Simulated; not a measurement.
## Angle-resolved view of the (210) face of CsCl-type RuSi (slab Ru8Si9)

How far below the vacuum do the levels of the (210) face of CsCl-type RuSi (slab Ru8Si9) lie, and where along the normal do they sit?

Calculated with an electronic-structure code; DFT, PBEsol, plane-wave PAW, default files, scalar-relativistic, in the first sound run; inputs show where later runs differ.

**1. Set-up**

The cell holds 17 atoms: 9 Si and 8 Ru. Its edges and angles: a = 2.916 Å, b = 6.521 Å, c = 26.433 Å, α = 90.0°, β = 90.0°, γ = 90.0°. It derives from SiRu. How the cell was made: not stoichiometric; both faces alike. Regions: L1, 1 atom (1 Si); L2, 1 atom (1 Ru); L3, 1 atom (1 Si); mid, 5 atoms (3 Si and 2 Ru); rest, 9 atoms (5 Ru and 4 Si). Vacuum lies along c.

**2. Relaxation**

The cut or typed positions aren't at rest, and spectra shift with geometry, so the relaxation comes first. 7 atoms are held to stand for the bulk.

Contents of input.yaml:

```yaml
crystal:
  lattice:
    - [2.91612407, 0.0, 0.0]
    - [0.0, 6.5206516513, 0.0]
    - [0.0, 0.0, 26.4330426421]
  atoms:
    - { symbol: Si, position: [0.5, 0.726084836, 0.6973485] }
    - { symbol: Ru, position: [1.0, 0.426084836, 0.672679938] }
    - { symbol: Si, position: [0.5, 0.126084836, 0.648011375] }
    - { symbol: Ru, position: [1.0, 0.826084836, 0.623342813] }
    - { symbol: Si, position: [0.5, 0.526084836, 0.59867425] }
    - { symbol: Ru, position: [1.0, 0.226084836, 0.574005688] }
    - { symbol: Si, position: [0.5, 0.926084836, 0.549337125] }
    - { symbol: Ru, position: [1.0, 0.626084836, 0.524668563] }
    - { symbol: Si, position: [0.5, 0.326084836, 0.5] }
    - { symbol: Ru, position: [1.0, 0.026084836, 0.475331437] }
    - { symbol: Si, position: [0.5, 0.726084836, 0.450662875] }
    - { symbol: Ru, position: [1.0, 0.426084836, 0.425994312] }
    - { symbol: Si, position: [0.5, 0.126084836, 0.40132575] }
    - { symbol: Ru, position: [1.0, 0.826084836, 0.376657187] }
    - { symbol: Si, position: [0.5, 0.526084836, 0.351988625] }
    - { symbol: Ru, position: [1.0, 0.226084836, 0.327320062] }
    - { symbol: Si, position: [0.5, 0.926084836, 0.3026515] }
kpoints:
  mp_grid: { grid: [10, 6, 1] }
scf:
  occupations: { method: fermi_dirac, width: 0.05 }
  n_extra_bands: 14
hamiltonian:
  xc: pbesol
  pseudopotentials: { kind: paw }
output:
  forces: true
  write_potential: true
  volumetric_format: []
relax:
  f_tol: 0.03
  max_steps: 45
  constraints: [{ sites: [5, 6, 7, 8, 9, 10, 11] }]
```

Command:

```
$ dft run input.yaml --threads 4 --pin off --max-ram 14336MiB --backend cpu --events-out ev --progress --plain --runs-dir out
```

Numbers of over 12 decimals in the logs are rounded to 6 here.

Output:

```text
scf.n_extra_bands = 14 over 82 filled bands (N_el = 164.0): the run solves 96 bands
Engine: dft, aarch64-unknown-linux-gnu
Pseudopotentials: kind: paw
Pseudopotential: Si, paw, valence charge 4, recommended cutoff 420 eV (normal), Si.paw
Pseudopotential: Ru, paw, valence charge 16, recommended cutoff 420 eV (normal), Ru.paw
Functional definition: PBEsol
  exchange = pbesol_x
  correlation = pbesol_c
Crystal: 17 atoms, lattice volume = 502.625 Å³
Basis set: ecut = 420 eV, 9773 PW (Γ), exchange–correlation on 40×90×360 points (8 copies of the dense FFT grid, shifted against one another)
Bands: 96, of which v1, the nominal top of the filled ones, is band 82 counted from 1 (81 counted from 0)
Symmetry: 4 space group operations
Space group: P2/m (ITA 10), of the structure as read, at distance tolerance 8.0e-5 Å
k-points: 24 of 60
Non-local potential: Si, projectors of the file, l = 0: 2, l = 1: 2, l = 2: 2
Non-local potential: Ru, projectors of the file, l = 0: 3, l = 1: 2, l = 2: 2, l = 3: 1
PAW form: soft (Blöchl's): semilocal exchange-correlation on the pseudo side does not see the compensation charge
PAW frozen core: Si, regenerated for the run's functional, and the local potential with it (the file was generated under x = pbe(κ = 0.804, μ = 0.219515), c = pbe(β = 0.066725))
PAW frozen core: Ru, regenerated for the run's functional, and the local potential with it (the file was generated under x = pbe(κ = 0.804, μ = 0.219515), c = pbe(β = 0.066725))
PAW one-centre angular grid: Si, 110 points (default); XC on 64 Gauss nodes
PAW one-centre angular grid: Ru, 590 points (default); XC on 64 Gauss nodes
Initial density: superposition of atomic densities (neutral atoms: chi_scale 0, normalization atom), corrected by the library's trained network
Initial wavefunctions: pseudopotential atomic-orbital guess
Functional: x = pbesol(κ = 0.804, μ = 0.123457), c = pbesol(β = 0.046)
SCF iter   1: F=—  HF=-52131.590840 eV  |F-HF|=—  |Δ(HF+E_count)|=         —  Δρ=6.71e-3  dr2=3.35e-1  ethr=1.77e-3  ⟨swp⟩=11.4  Hψ=12857  notcnv=0  defer=19
preconditioner: auto → LDOS  [metal: Δε(μ)=0.023 eV  Ē_g=5.979 eV  σ=0.050 eV  W_gap=0.11  n_scr=80 (ndim 8)  ℏωp=16.6 eV  f_vac=0.502  D(μ)=6.33/eV (n_scr^D=30)  β→1.0]
SCF iter   2: F=—  HF=-52131.627463 eV  |F-HF|=—  |Δ(HF+E_count)|=   3.66e-2  Δρ=7.51e-3  dr2=4.33e-1  ethr=2.04e-4  ⟨swp⟩=3.4  Hψ=4861  notcnv=0  defer=52
SCF iter   3: F=—  HF=-52131.550408 eV  |F-HF|=—  |Δ(HF+E_count)|=   7.71e-2  Δρ=8.00e-4  dr2=4.06e-3  ethr=2.04e-4  ⟨swp⟩=2.9  Hψ=4449  notcnv=0  defer=52
SCF iter   4: F=—  HF=-52131.549818 eV  |F-HF|=—  |Δ(HF+E_count)|=   5.90e-4  Δρ=4.20e-4  dr2=1.47e-3  ethr=2.48e-6  ⟨swp⟩=3.2  Hψ=5261  notcnv=0  defer=52
SCF iter   5: F=—  HF=-52131.549842 eV  |F-HF|=—  |Δ(HF+E_count)|=   2.33e-5  Δρ=1.68e-4  dr2=2.37e-4  ethr=8.94e-7  ⟨swp⟩=2.2  Hψ=3442  notcnv=0  defer=52
SCF iter   6: F=—  HF=-52131.549868 eV  |F-HF|=—  |Δ(HF+E_count)|=   2.59e-5  Δρ=5.92e-5  dr2=3.53e-5  ethr=1.45e-7  ⟨swp⟩=3.0  Hψ=4249  notcnv=0  defer=52
SCF iter   7: F=-52131.549876 eV  HF=-52131.549877 eV  |F-HF|=8.01e-7  |Δ(HF+E_count)|=   9.47e-6  Δρ=2.54e-5  dr2=5.64e-6  ethr=1.37e-8  ⟨swp⟩=15.8  Hψ=26037  notcnv=0
SCF 1 converged in 7 iterations: F = -52131.549876 eV  dr2 = 5.64e-6
  greatest PAW one-centre occupation: 0.999 electrons in one spin orbital (limit 2), on the Ru atom at site 15 (counted from 0), in its partial waves of l = 0
relax step   1: F+E_penalty+E_count = -52131.54987628 eV  Δ(F+E_penalty+E_count) = +0.000e0 eV  max|allowed force component| = 1.369e0 eV/Å  Δτ_max = 0.0000 Å  (7 SCF iters, dr2 threshold 2.25e-5 eV, accepted)
Initial density: handed on by an earlier stage of this run
Initial wavefunctions: those handed on with the density
iter 1 solved again at ethr=5.16e-4 eV; its pass at ethr=3.10e-3 eV (dr2=8.46e-1 eV) is discarded
SCF iter   1: F=—  HF=-52132.202672 eV  |F-HF|=—  |Δ(HF+E_count)|=         —  Δρ=1.11e-2  dr2=8.21e-1  ethr=5.16e-4  ⟨swp⟩=2.0  Hψ=8928  notcnv=0  defer=49
preconditioner: auto → LDOS  [metal: Δε(μ)=0.008 eV  Ē_g=6.121 eV  σ=0.050 eV  W_gap=0.04  n_scr=80 (ndim 8)  ℏωp=16.6 eV  f_vac=0.512  D(μ)=5.17/eV (n_scr^D=28)  β→1.0]
SCF iter   2: F=—  HF=-52132.139407 eV  |F-HF|=—  |Δ(HF+E_count)|=   6.33e-2  Δρ=5.37e-3  dr2=2.29e-1  ethr=5.01e-4  ⟨swp⟩=3.1  Hψ=4157  notcnv=0  defer=49
SCF iter   3: F=—  HF=-52132.111447 eV  |F-HF|=—  |Δ(HF+E_count)|=   2.80e-2  Δρ=2.82e-3  dr2=8.82e-2  ethr=1.40e-4  ⟨swp⟩=3.0  Hψ=4473  notcnv=0  defer=51
SCF iter   4: F=—  HF=-52132.098656 eV  |F-HF|=—  |Δ(HF+E_count)|=   1.28e-2  Δρ=5.67e-4  dr2=2.24e-3  ethr=5.38e-5  ⟨swp⟩=2.4  Hψ=3879  notcnv=0  defer=54
SCF iter   5: F=—  HF=-52132.098646 eV  |F-HF|=—  |Δ(HF+E_count)|=   1.06e-5  Δρ=2.03e-4  dr2=3.32e-4  ethr=1.36e-6  ⟨swp⟩=3.0  Hψ=4318  notcnv=0  defer=54
SCF iter   6: F=-52132.098630 eV  HF=-52132.098622 eV  |F-HF|=7.67e-6  |Δ(HF+E_count)|=   2.34e-5  Δρ=6.24e-5  dr2=2.21e-5  ethr=6.10e-8  ⟨swp⟩=14.3  Hψ=26770  notcnv=0
SCF 2 converged in 6 iterations: F = -52132.098630 eV  dr2 = 2.21e-5
relax step   2: F+E_penalty+E_count = -52132.09863000 eV  Δ(F+E_penalty+E_count) = -5.488e-1 eV  max|allowed force component| = 5.303e-1 eV/Å  Δτ_max = 0.1945 Å  (6 SCF iters, dr2 threshold 1.00e-4 eV, accepted)
SCF iter   1: F=—  HF=-52132.186938 eV  |F-HF|=—  |Δ(HF+E_count)|=         —  Δρ=4.36e-3  dr2=1.18e-1  ethr=5.10e-4  ⟨swp⟩=4.7  Hψ=4853  notcnv=0  defer=57
preconditioner: auto → LDOS  [metal: Δε(μ)=0.015 eV  Ē_g=6.082 eV  σ=0.050 eV  W_gap=0.07  n_scr=80 (ndim 8)  ℏωp=16.6 eV  f_vac=0.511  D(μ)=4.88/eV (n_scr^D=24)  β→1.0]
SCF iter   2: F=—  HF=-52132.176708 eV  |F-HF|=—  |Δ(HF+E_count)|=   1.02e-2  Δρ=2.02e-3  dr2=6.71e-2  ethr=7.18e-5  ⟨swp⟩=3.0  Hψ=4964  notcnv=0  defer=56
SCF iter   3: F=—  HF=-52132.166448 eV  |F-HF|=—  |Δ(HF+E_count)|=   1.03e-2  Δρ=9.02e-4  dr2=1.22e-2  ethr=4.09e-5  ⟨swp⟩=2.0  Hψ=3710  notcnv=0  defer=56
SCF iter   4: F=—  HF=-52132.163781 eV  |F-HF|=—  |Δ(HF+E_count)|=   2.67e-3  Δρ=1.83e-4  dr2=1.51e-4  ethr=7.43e-6  ⟨swp⟩=3.3  Hψ=4434  notcnv=0  defer=56
SCF iter   5: F=—  HF=-52132.163816 eV  |F-HF|=—  |Δ(HF+E_count)|=   3.46e-5  Δρ=9.76e-5  dr2=9.56e-5  ethr=9.23e-8  ⟨swp⟩=2.8  Hψ=4607  notcnv=0  defer=56
SCF iter   6: F=-52132.163808 eV  HF=-52132.163807 eV  |F-HF|=1.30e-6  |Δ(HF+E_count)|=   8.80e-6  Δρ=2.62e-5  dr2=3.24e-6  ethr=1.07e-8  ⟨swp⟩=13.3  Hψ=25313  notcnv=0
SCF 3 converged in 6 iterations: F = -52132.163808 eV  dr2 = 3.24e-6
relax step   3: F+E_penalty+E_count = -52132.16380816 eV  Δ(F+E_penalty+E_count) = -6.518e-2 eV  max|allowed force component| = 2.136e-1 eV/Å  Δτ_max = 0.0541 Å  (6 SCF iters, dr2 threshold 1.76e-5 eV, accepted)
[...]
relax step   4: F+E_penalty+E_count = -52132.17593596 eV  Δ(F+E_penalty+E_count) = -1.213e-2 eV  max|allowed force component| = 5.967e-2 eV/Å  Δτ_max = 0.0223 Å  (5 SCF iters, dr2 threshold 6.85e-6 eV, accepted)
SCF iter   1: F=—  HF=-52132.177616 eV  |F-HF|=—  |Δ(HF+E_count)|=         —  Δρ=3.31e-4  dr2=7.62e-4  ethr=1.02e-5  ⟨swp⟩=2.3  Hψ=4292  notcnv=0  defer=53
preconditioner: auto → LDOS  [metal: Δε(μ)=0.036 eV  Ē_g=6.099 eV  σ=0.050 eV  W_gap=0.18  n_scr=80 (ndim 8)  ℏωp=16.6 eV  f_vac=0.512  D(μ)=4.96/eV (n_scr^D=24)  β→1.0]
SCF iter   2: F=—  HF=-52132.177569 eV  |F-HF|=—  |Δ(HF+E_count)|=   4.71e-5  Δρ=2.27e-4  dr2=8.93e-4  ethr=4.65e-7  ⟨swp⟩=3.0  Hψ=5028  notcnv=0  defer=53
SCF iter   3: F=—  HF=-52132.177392 eV  |F-HF|=—  |Δ(HF+E_count)|=   1.77e-4  Δρ=8.15e-5  dr2=8.95e-5  ethr=4.65e-7  ⟨swp⟩=2.0  Hψ=3439  notcnv=0  defer=53
SCF iter   4: F=—  HF=-52132.177196 eV  |F-HF|=—  |Δ(HF+E_count)|=   1.96e-4  Δρ=1.35e-5  dr2=1.81e-6  ethr=5.46e-8  ⟨swp⟩=3.4  Hψ=4710  notcnv=0  defer=53
SCF iter   5: F=—  HF=-52132.177196 eV  |F-HF|=—  |Δ(HF+E_count)|=   1.80e-7  Δρ=6.09e-6  dr2=3.45e-7  ethr=1.10e-9  ⟨swp⟩=2.7  Hψ=4614  notcnv=0  defer=53
SCF iter   6: F=-52132.177196 eV  HF=-52132.177196 eV  |F-HF|=1.45e-8  |Δ(HF+E_count)|=  6.18e-10  Δρ=2.03e-6  dr2=3.57e-8  ethr=6.10e-11  ⟨swp⟩=12.8  Hψ=20281  notcnv=0
SCF 5 converged in 6 iterations: F = -52132.177196 eV  dr2 = 3.57e-8
relax step   5: F+E_penalty+E_count = -52132.17719582 eV  Δ(F+E_penalty+E_count) = -1.260e-3 eV  max|allowed force component| = 2.231e-2 eV/Å  Δτ_max = 0.0074 Å  (6 SCF iters, accepted)
NSCF: frozen V_eff on 24 k-points
the band table was solved once a step of the walk had ended and its energy, with any forces and stress, was formed, with the checks that follow a solve (12652 applications of the Hamiltonian). They found nothing against the state; the energy, forces and stress were not computed again (output.eigenvalues in the input reference)
WARN: The input density's exchange-correlation potential varies sharply where the density is thin. Do not read a vacuum level from v_tot or v_xc, or from such a field of the output density. On a cell that repeats whose density bears no net charge and no dipole along the vacuum's axis use v_es (v_loc + v_h of the components); under efield.dipole_correction with no amplitude use v_es + v_field, which holds any external [...]
SCF converged after 6 iterations
Free energy (F): -52132.177196 eV
Harris-Foulkes:  -52132.177196 eV  (|F-HF|=1.45e-8)
Internal energy: -52132.136366 eV  (E = F + TS)
E sigma→0 (E₀):  -52132.156781 eV
Entropy (-TS):   -0.040829 eV (-2.402 meV/atom)
Fermi energy:    5.306696 eV
--- Per-component energies (eV) ---
  E_band       = -2782.608234
  E_kinetic    = 4535.245639
  E_local      = -215158.954959  (includes V_loc(G=0)·N_el)
  E_nonlocal   = 2991.897422
  E_hartree    = 104508.303622
  E_xc         = -2028.137018
  E_vxc        = -2357.703890  (∫ρ·V_xc dr)
  E_paw        = -31690.911426  (= ΣΔE_a)
  E_vpaw       = -1809.719709  (= ΣTr[D̂ρ^β])
  E_aug_tail   = -0.001640  (compensation charges beyond the density's cutoff)
  E_ewald      = 84708.111580
  E_core_change = 2.310414  (= ΣΔE_core)
  E_smearing   = -0.040829  (= −TS)
  E_closure    = -0.000000  (closes the sum)
  Σ components = -52132.177196   (vs F -52132.177196, Δ=0.00e0)
--- Forces (eV/Å), atoms counted from 1 ---
  atom   1  Si     0.00000000     0.00497817     0.00538624
  atom   2  Ru     0.00000000     0.00419230    -0.01249125
  atom   3  Si     0.00000000     0.00107082     0.02155978
  atom   4  Ru     0.00000000    -0.00110873    -0.01274260
  atom   5  Si     0.00000000    -0.02230821    -0.00141967
  atom   6  Ru     0.00000000    -0.20754422    -0.75175779
  atom   7  Si     0.00000000     0.15166104     0.17112246
  atom   8  Ru     0.00000000     0.16828927     0.40519839
  atom   9  Si     0.00000000     0.00000000     0.00000000
  atom  10  Ru     0.00000000    -0.16828927    -0.40519839
  atom  11  Si     0.00000000    -0.15166104    -0.17112246
  atom  12  Ru     0.00000000     0.20754422     0.75175779
  atom  13  Si     0.00000000     0.02230821     0.00141967
  atom  14  Ru     0.00000000     0.00110873     0.01274260
  atom  15  Si     0.00000000    -0.00107082    -0.02155978
  atom  16  Ru     0.00000000    -0.00419230     0.01249125
  atom  17  Si     0.00000000    -0.00497817    -0.00538624
  max |Σ_I F_I| component: 1.61e-16 eV/Å
--- Band table (eV; the first three rows and the last of 24) ---
  k-point 0: bands = [... 78 lower, 4.3665, 4.3830, 4.4701, 4.6171, 4.7364, 5.7869, 5.7984, 6.3263, ... 10 higher]
  k-point 1: bands = [... 78 lower, 4.2304, 4.4103, 4.5462, 4.6311, 4.7406, 5.6823, 5.8138, 6.2767, ... 10 higher]
  k-point 2: bands = [... 78 lower, 4.1448, 4.4619, 4.5981, 4.6823, 4.7485, 5.5757, 5.6965, 6.2035, ... 10 higher]
  k-point 23: bands = [... 78 lower, 5.0704, 5.1208, 5.3097, 5.4270, 6.0314, 6.1905, 6.2107, 6.3641, ... 10 higher]
--- Relaxed structure (5 steps of the walk, 5 accepted, 0 SCFs on fresh bases) ---
  F+E_penalty+E_count = -52132.17719582 eV   max|allowed force component| = 2.231e-2 eV/Å
  atoms:
    - { symbol: Si, position: [0.5, 0.697474, 0.692514] }
    - { symbol: Ru, position: [1.0, 0.423557, 0.668101] }
    - { symbol: Si, position: [0.5, 0.129572, 0.650571] }
    - { symbol: Ru, position: [1.0, 0.838375, 0.624949] }
    - { symbol: Si, position: [0.5, 0.524487, 0.599073] }
    - { symbol: Ru, position: [1.0, 0.226085, 0.574005688] }
    - { symbol: Si, position: [0.5, 0.926085, 0.549337125] }
    - { symbol: Ru, position: [1.0, 0.626085, 0.524669] }
    - { symbol: Si, position: [0.5, 0.326084836, 0.500000] }
    - { symbol: Ru, position: [1.0, 0.026085, 0.475331] }
    - { symbol: Si, position: [0.5, 0.726085, 0.450663] }
    - { symbol: Ru, position: [1.0, 0.426084836, 0.425994] }
    - { symbol: Si, position: [0.5, 0.127683, 0.400927] }
    - { symbol: Ru, position: [1.0, 0.813795, 0.375051] }
    - { symbol: Si, position: [0.5, 0.522598, 0.349429] }
    - { symbol: Ru, position: [1.0, 0.228613, 0.331899] }
    - { symbol: Si, position: [0.5, 0.954696, 0.307486] }
```

Run time: 1.7 min. Hardware: 4 threads of Arm Neoverse V2, shared host; peak memory 1.8 GiB; 6.6 min of CPU time.

The steps of the relaxation:

```tsv
step	energy less that of the first step (eV)	largest force component (eV/Å)
1	0.0000	1.3689
2	-0.5488	0.5303
3	-0.6139	0.2136
4	-0.6261	0.0597
5	-0.6273	0.0223
```

The run keeps the 4 symmetry operations that it works with, so distortions that break them were not tested.

The atoms that moved most (Å):

```tsv
atom	dx	dy	dz	length
Si1	0.000	-0.187	-0.128	0.226
Si17	0.000	0.187	0.128	0.226
Ru2	0.000	-0.016	-0.121	0.122
Ru16	0.000	0.016	0.121	0.122
Ru14	0.000	-0.080	-0.042	0.091
Ru4	0.000	0.080	0.042	0.091
Si15	0.000	-0.023	-0.068	0.071
Si3	0.000	0.023	0.068	0.071
```

Numbers from this step:

| Property | Result |
| --- | --- |
| free energy | -52132.1772 eV |
| energy at zero smearing | -52132.1568 eV |
| smearing term TS | 0.04083 eV |
| Fermi energy | 5.307 eV |
| symmetry operations | 4 |
| work function, upper face | 4.672 eV |
| work function, lower face | 4.672 eV |

The relaxation ends 37 meV an atom lower, with a largest force component of 0.022 eV/Å on the free atoms.

(Continued in part 2 of 3.)

[Logs are printed without paths, hosts, clocks, repeated set-up lines and the standing remarks that a program may print on its own settings, such as how far it seeks lower states.]

[Hosts, paths, dates, database ids (printed as entryN), source tags and the programs' standing remarks are cut or masked in the printed files.]

[Maps of the electrostatic potential energy from the program leave out the sawtooth potential of an applied field or a dipole correction, so their vacuum need not be flat; work functions include it.]
